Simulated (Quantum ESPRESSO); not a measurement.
# AlAs (F-43m): a volume series of phonon spectra, part 4 of 9

Wanted: mode Grüneisen parameters of AlAs and a free-energy fit over volumes.

Measurements to reproduce:
- heat capacity C_P per formula unit 45.8 J/mol/K and bulk modulus 77 GPa near room temperature (given in “High-Throughput Prediction of Finite-Temperature Properties using the Quasi-Harmonic Approximation”, 2016, arXiv:1603.06924)

Quantum ESPRESSO 7.5; DFT PBE+D3(BJ), scalar-relativistic, plane waves, GBRV ultrasoft pseudopotentials.

So far. Step 3 (Finding the static equilibrium): After the last step pw.x solved the final cell once more on a basis chosen for it, which moves the energy without moving the atoms. Step 4 (Ground state at this cell): On a basis chosen for the relaxed cell the pressure is 0.001 GPa, small enough for phonons.

### Step 6. Zone-centre response

In a polar crystal the Born charges and ε∞ give the long-range dipole term that a finite supercell misses. They are those of this k-mesh and were not tested on a denser one; where the gap is small they converge slowly, and the LO modes with them.

Input file ph.in:

```
phonons
&inputph
   prefix = 'x'
   outdir = './tmp'
   fildyn = 'x.dyn'
   tr2_ph = 1.0d-18
   epsil = .true.
/
0.000000000 0.000000000 0.000000000
```

Input file scf.in:

```
&control
   calculation = 'scf'
   prefix = 'x'
   outdir = './tmp'
   pseudo_dir = './pseudo'
   tprnfor = .true.
   tstress = .true.
/
&system
   ibrav = 0
   nat = 2
   ntyp = 2
   ecutwfc = 40.0
   ecutrho = 240.0
   occupations = 'fixed'
   nbnd = 6
   vdw_corr = 'grimme-d3'
   dftd3_version = 4
   dftd3_threebody = .false.
/
&electrons
   conv_thr = 1.0d-12
   mixing_beta = 0.7
   electron_maxstep = 100
/
ATOMIC_SPECIES
 Al     26.9815  Al.upf
 As     74.9216  As.upf
CELL_PARAMETERS angstrom
     0.000000000    2.835124033    2.835124033
     2.835124033    0.000000000    2.835124033
     2.835124033    2.835124033    0.000000000
ATOMIC_POSITIONS crystal
 Al     0.000000000   0.000000000   0.000000000
 As     0.250000000   0.250000000   0.250000000
K_POINTS automatic
 8 8 8 0 0 0
```

Started as:

```bash
OMP_NUM_THREADS=1 mpirun -n 4 ph.x -nk 4 -in ph.in > ph.out
```

What it wrote:

```text
[banner, memory and clock lines left out]
Program PHONON v.7.5

     ./tmp/x.save/

     IMPORTANT: XC functional enforced from input :
     Exchange-correlation= PBE
                           (   1   4   3   4   0   0   0)
     Any further DFT definition will be discarded
     Please, verify this is what you really want

     G-vector sticks info

     Reading collected, re-writing distributed wavefunctions in ./tmp/

     Number and degeneracy of irreps per q-point
       N         xq(1)         xq(2)         xq(3)   N irreps
       1   0.000000000   0.000000000   0.000000000       2
        3   3

     Calculation of q =    0.0000000   0.0000000   0.0000000

     phonons

     bravais-lattice index     =            0
     lattice parameter (alat)  =       7.5768  a.u.
     unit-cell volume          =     307.5692 (a.u.)^3
     number of atoms/cell      =            2
     number of atomic types    =            2
     kinetic-energy cut-off    =      40.0000  Ry
     charge density cut-off    =     240.0000  Ry
     convergence threshold     =      1.0E-18
     beta                      =       0.7000
     number of iterations used =            4
     Exchange-correlation= PBE
                           (   1   4   3   4   0   0   0)

     celldm(1)=    7.57680  celldm(2)=    0.00000  celldm(3)=    0.00000
     celldm(4)=    0.00000  celldm(5)=    0.00000  celldm(6)=    0.00000

     crystal axes: (cart. coord. in units of alat)
               a(1) = (  0.0000  0.7071  0.7071 )
               a(2) = (  0.7071  0.0000  0.7071 )
               a(3) = (  0.7071  0.7071  0.0000 )

     reciprocal axes: (cart. coord. in units 2 pi/alat)
               b(1) = ( -0.7071  0.7071  0.7071 )
               b(2) = (  0.7071 -0.7071  0.7071 )
               b(3) = (  0.7071  0.7071 -0.7071 )

     Atoms inside the unit cell:

     Cartesian axes

     site n.  atom      mass           positions (alat units)
        1  Al     26.9815   tau(    1) = (    0.00000    0.00000    0.00000  )
        2  As     74.9216   tau(    2) = (    0.35355    0.35355    0.35355  )

     Computing dynamical matrix for
                    q = (   0.0000000   0.0000000   0.0000000 )

     25 Sym.Ops. (with q -> -q+G )

     G cutoff =  348.9983  (  19339 G-vectors)     FFT grid: ( 40, 40, 40)
     G cutoff =  232.6656  (  10489 G-vectors)  smooth grid: ( 32, 32, 32)
     number of k points=    29
                       cart. coord. in units 2pi/alat
        k(    1) = (   0.0000000   0.0000000   0.0000000), wk =   0.0039062
        k(    2) = (   0.0883883   0.0883883  -0.0883883), wk =   0.0312500
        k(    3) = (   0.1767767   0.1767767  -0.1767767), wk =   0.0312500
        k(    4) = (   0.2651650   0.2651650  -0.2651650), wk =   0.0312500
        k(    5) = (  -0.3535534  -0.3535534   0.3535534), wk =   0.0156250
        k(    6) = (   0.1767767   0.0000000   0.0000000), wk =   0.0234375
        k(    7) = (   0.2651650   0.0883883  -0.0883883), wk =   0.0937500
        k(    8) = (   0.3535534   0.1767767  -0.1767767), wk =   0.0937500
        k(    9) = (  -0.2651650  -0.4419417   0.4419417), wk =   0.0937500
        k(   10) = (  -0.1767767  -0.3535534   0.3535534), wk =   0.0937500
        k(   11) = (  -0.0883883  -0.2651650   0.2651650), wk =   0.0937500
        k(   12) = (   0.0000000  -0.1767767   0.1767767), wk =   0.0468750
        k(   13) = (   0.3535534   0.0000000   0.0000000), wk =   0.0234375
        k(   14) = (   0.4419417   0.0883883  -0.0883883), wk =   0.0937500
        k(   15) = (  -0.1767767  -0.5303301   0.5303301), wk =   0.0937500
        k(   16) = (  -0.0883883  -0.4419417   0.4419417), wk =   0.0937500
[...]
k(   22) = (   0.3535534   0.1767767   0.0000000), wk =   0.0937500
        k(   23) = (  -0.2651650  -0.4419417   0.6187184), wk =   0.1875000
        k(   24) = (  -0.1767767  -0.3535534   0.5303301), wk =   0.0937500
        k(   25) = (  -0.1767767  -0.5303301   0.7071068), wk =   0.0937500
        k(   26) = (  -0.0883883  -0.4419417   0.6187184), wk =   0.1875000
        k(   27) = (   0.0000000  -0.3535534   0.5303301), wk =   0.0937500
        k(   28) = (  -0.7071068   0.1767767  -0.0000000), wk =   0.0468750
        k(   29) = (  -0.7071068   0.3535534   0.0000000), wk =   0.0234375

     PseudoPot. # 1 for Al read from file:
     ./pseudo/Al.upf
     Pseudo is Ultrasoft + core correction, Zval =  3.0
     Using radial grid of  893 points,  3 beta functions with:
                l(1) =   0
                l(2) =   1
                l(3) =   2
     Q(r) pseudized with  8 coefficients,  rinner =    0.900   0.900   0.900
                                                       0.900   0.900

     PseudoPot. # 2 for As read from file:
     ./pseudo/As.upf
     Pseudo is Ultrasoft + core correction, Zval =  5.0
     Using radial grid of  875 points,  6 beta functions with:
                l(1) =   0
                l(2) =   0
                l(3) =   1
                l(4) =   1
                l(5) =   2
                l(6) =   2
     Q(r) pseudized with  8 coefficients,  rinner =    1.300   1.300   1.300
                                                       1.300   1.300

     Mode symmetry, T_d (-43m)  point group:

     Electric field:
     Dielectric constant
     Born effective charges as d Force / d E

     Atomic displacements:
     There are    2 irreducible representations

     Representation     1      3 modes -  To be done

     Representation     2      3 modes -  To be done

     Alpha used in Ewald sum =   2.5000

     Reading Grimme-D3 Hessian from file: ./tmp/x.hess

     Number of cells replicated along each semiaxis:   16  16  16
     Number of cells in the supercell:     35937
     Number of atoms in the supercell:     71874
     Hessian allocation dimension:   1293732

     Grimme-D3 Hessian read

     Computing dynamical matrix for q:     0.000000    0.000000    0.000000

     Writing Hessian on file dynamical.false.dat

     Dynamical matrix computed

     Electric Fields Calculation

      thresh= 1.000E-02 alpha_mix =  0.700 |ddv_scf|^2 =  2.500E-07

      thresh= 5.000E-05 alpha_mix =  0.700 |ddv_scf|^2 =  1.472E-08

      thresh= 1.213E-05 alpha_mix =  0.700 |ddv_scf|^2 =  8.615E-10

      thresh= 2.935E-06 alpha_mix =  0.700 |ddv_scf|^2 =  5.743E-12

      thresh= 2.396E-07 alpha_mix =  0.700 |ddv_scf|^2 =  1.095E-14

      thresh= 1.046E-08 alpha_mix =  0.700 |ddv_scf|^2 =  6.139E-16

      thresh= 2.478E-09 alpha_mix =  0.700 |ddv_scf|^2 =  3.054E-18

      thresh= 1.748E-10 alpha_mix =  0.700 |ddv_scf|^2 =  1.729E-19

     End of electric fields calculation

          Dielectric constant in cartesian axis

          (       9.844545254      -0.000000000      -0.000000000 )
          (      -0.000000000       9.844545254       0.000000000 )
          (      -0.000000000      -0.000000000       9.844545254 )

          Effective charges (d Force / dE) in cartesian axis without acoustic sum rule applied (asr)

           atom    1  Al    Mean Z*:        2.11287
      Ex  (        2.11287        0.00000        0.00000 )
      Ey  (        0.00000        2.11287       -0.00000 )
      Ez  (        0.00000       -0.00000        2.11287 )
           atom    2  As    Mean Z*:       -2.18619
      Ex  (       -2.18619        0.00000        0.00000 )
      Ey  (        0.00000       -2.18619        0.00000 )
      Ez  (        0.00000        0.00000       -2.18619 )

          Effective charges Sum: Mean:       -0.07332
             -0.07332        0.00000        0.00000
              0.00000       -0.07332        0.00000
              0.00000        0.00000       -0.07332

          Effective charges (d Force / dE) in cartesian axis with asr applied:
           atom    1  Al    Mean Z*:        2.14953
      E*x (        2.14953       -0.00000       -0.00000 )
      E*y (       -0.00000        2.14953       -0.00000 )
      E*z (       -0.00000       -0.00000        2.14953 )
           atom    2  As    Mean Z*:       -2.14953
      E*x (       -2.14953        0.00000        0.00000 )
      E*y (        0.00000       -2.14953        0.00000 )
      E*z (        0.00000        0.00000       -2.14953 )

     Representation #   1 modes #   1   2   3

     Self-consistent Calculation

      thresh= 1.000E-02 alpha_mix =  0.700 |ddv_scf|^2 =  5.169E-08

      thresh= 2.274E-05 alpha_mix =  0.700 |ddv_scf|^2 =  3.144E-09

      thresh= 5.608E-06 alpha_mix =  0.700 |ddv_scf|^2 =  1.263E-10

      thresh= 1.124E-06 alpha_mix =  0.700 |ddv_scf|^2 =  1.059E-12

      thresh= 1.029E-07 alpha_mix =  0.700 |ddv_scf|^2 =  1.567E-14

      thresh= 1.252E-08 alpha_mix =  0.700 |ddv_scf|^2 =  4.333E-16

      thresh= 2.082E-09 alpha_mix =  0.700 |ddv_scf|^2 =  3.840E-18

      thresh= 1.960E-10 alpha_mix =  0.700 |ddv_scf|^2 =  1.541E-19

     End of self-consistent calculation

     Convergence has been achieved

     Representation #   2 modes #   4   5   6

     Self-consistent Calculation

      thresh= 1.000E-02 alpha_mix =  0.700 |ddv_scf|^2 =  1.121E-08

      thresh= 1.059E-05 alpha_mix =  0.700 |ddv_scf|^2 =  9.345E-10

      thresh= 3.057E-06 alpha_mix =  0.700 |ddv_scf|^2 =  3.295E-12

      thresh= 1.815E-07 alpha_mix =  0.700 |ddv_scf|^2 =  1.519E-13

      thresh= 3.897E-08 alpha_mix =  0.700 |ddv_scf|^2 =  6.372E-15

      thresh= 7.982E-09 alpha_mix =  0.700 |ddv_scf|^2 =  4.906E-17

      thresh= 7.005E-10 alpha_mix =  0.700 |ddv_scf|^2 =  1.094E-18

      thresh= 1.046E-10 alpha_mix =  0.700 |ddv_scf|^2 =  4.565E-20

     End of self-consistent calculation

     Convergence has been achieved

     Number of q in the star =    1
     List of q in the star:
          1   0.000000000   0.000000000   0.000000000

          Dielectric constant in cartesian axis

          (       9.844545254      -0.000000000      -0.000000000 )
          (      -0.000000000       9.844545254       0.000000000 )
          (      -0.000000000      -0.000000000       9.844545254 )

          Effective charges (d Force / dE) in cartesian axis without acoustic sum rule applied (asr)

           atom    1  Al    Mean Z*:        2.11287
      Ex  (        2.11287        0.00000        0.00000 )
      Ey  (        0.00000        2.11287       -0.00000 )
      Ez  (        0.00000       -0.00000        2.11287 )
           atom    2  As    Mean Z*:       -2.18619
      Ex  (       -2.18619        0.00000        0.00000 )
      Ey  (        0.00000       -2.18619        0.00000 )
      Ez  (        0.00000        0.00000       -2.18619 )

          Effective charges Sum: Mean:       -0.07332
             -0.07332        0.00000        0.00000
              0.00000       -0.07332        0.00000
              0.00000        0.00000       -0.07332

          Effective charges (d Force / dE) in cartesian axis with asr applied:
           atom    1  Al    Mean Z*:        2.14953
      E*x (        2.14953       -0.00000       -0.00000 )
      E*y (       -0.00000        2.14953       -0.00000 )
      E*z (       -0.00000       -0.00000        2.14953 )
           atom    2  As    Mean Z*:       -2.14953
      E*x (       -2.14953        0.00000        0.00000 )
      E*y (        0.00000       -2.14953        0.00000 )
      E*z (        0.00000        0.00000       -2.14953 )

     Diagonalizing the dynamical matrix

     q = (    0.000000000   0.000000000   0.000000000 )

 **************************************************************************
     freq (    1) =      -0.117603 [THz] =      -3.922829 [cm-1]
     freq (    2) =      -0.117603 [THz] =      -3.922829 [cm-1]
     freq (    3) =      -0.117603 [THz] =      -3.922829 [cm-1]
     freq (    4) =      10.788855 [THz] =     359.877477 [cm-1]
     freq (    5) =      10.788855 [THz] =     359.877477 [cm-1]
     freq (    6) =      10.788855 [THz] =     359.877477 [cm-1]
 **************************************************************************

     Mode symmetry, T_d (-43m)  point group:

     freq (   1-   3) =         -3.9  [cm-1]   --> T_2  G_15 P_4   I+R
     freq (   4-   6) =        359.9  [cm-1]   --> T_2  G_15 P_4   I+R
```

Run time: 47 s. Hardware: 4 MPI ranks of Arm Neoverse N1, shared host.

This step gave:

```
Γ frequencies : -3.92, -3.92, -3.92, 359.9, 359.9, 359.9 cm⁻¹ (negative: imaginary)
Γ symmetry    : T_2 G_15 P_4 I+R, T_2 G_15 P_4 I+R, T_2 G_15 P_4 I+R, T_2 G_15 P_4 I+R, T_2 G_15 P_4 I+R, T_2 G_15 P_4 I+R
```

ε∞:

```
9.84 0.00 0.00
0.00 9.84 0.00
0.00 0.00 9.84
```

Born charge (rows field, columns displacement), before the sum rule (e), principal values of the symmetric part by kind of site:

```csv
atom,atoms with these values,low,middle,high,mean
Al1,1,2.11,2.11,2.11,2.11
As2,1,-2.19,-2.19,-2.19,-2.19
```

In full for Al1:

```
2.11 0.00 0.00
0.00 2.11 0.00
0.00 0.00 2.11
```

The Born charges sum to zero within 0.073 e; the rest is removed before use. Acoustic frequencies in this log differ from zero by the error of the sum rule, which ph.x does not impose.

(Part 4 of 9 ends here.)

[Logs are printed without paths, hosts, clocks, repeated set-up lines and the standing remarks that a program may print on its own settings, such as how far it seeks lower states.]

[Hosts, paths, dates, database ids (printed as entryN), source tags and the programs' standing remarks are cut or masked in the printed files.]

[A step with changed settings may run another functional than the one named; its input shows which.]

[Of the runs on displaced cells, only some may be shown.]
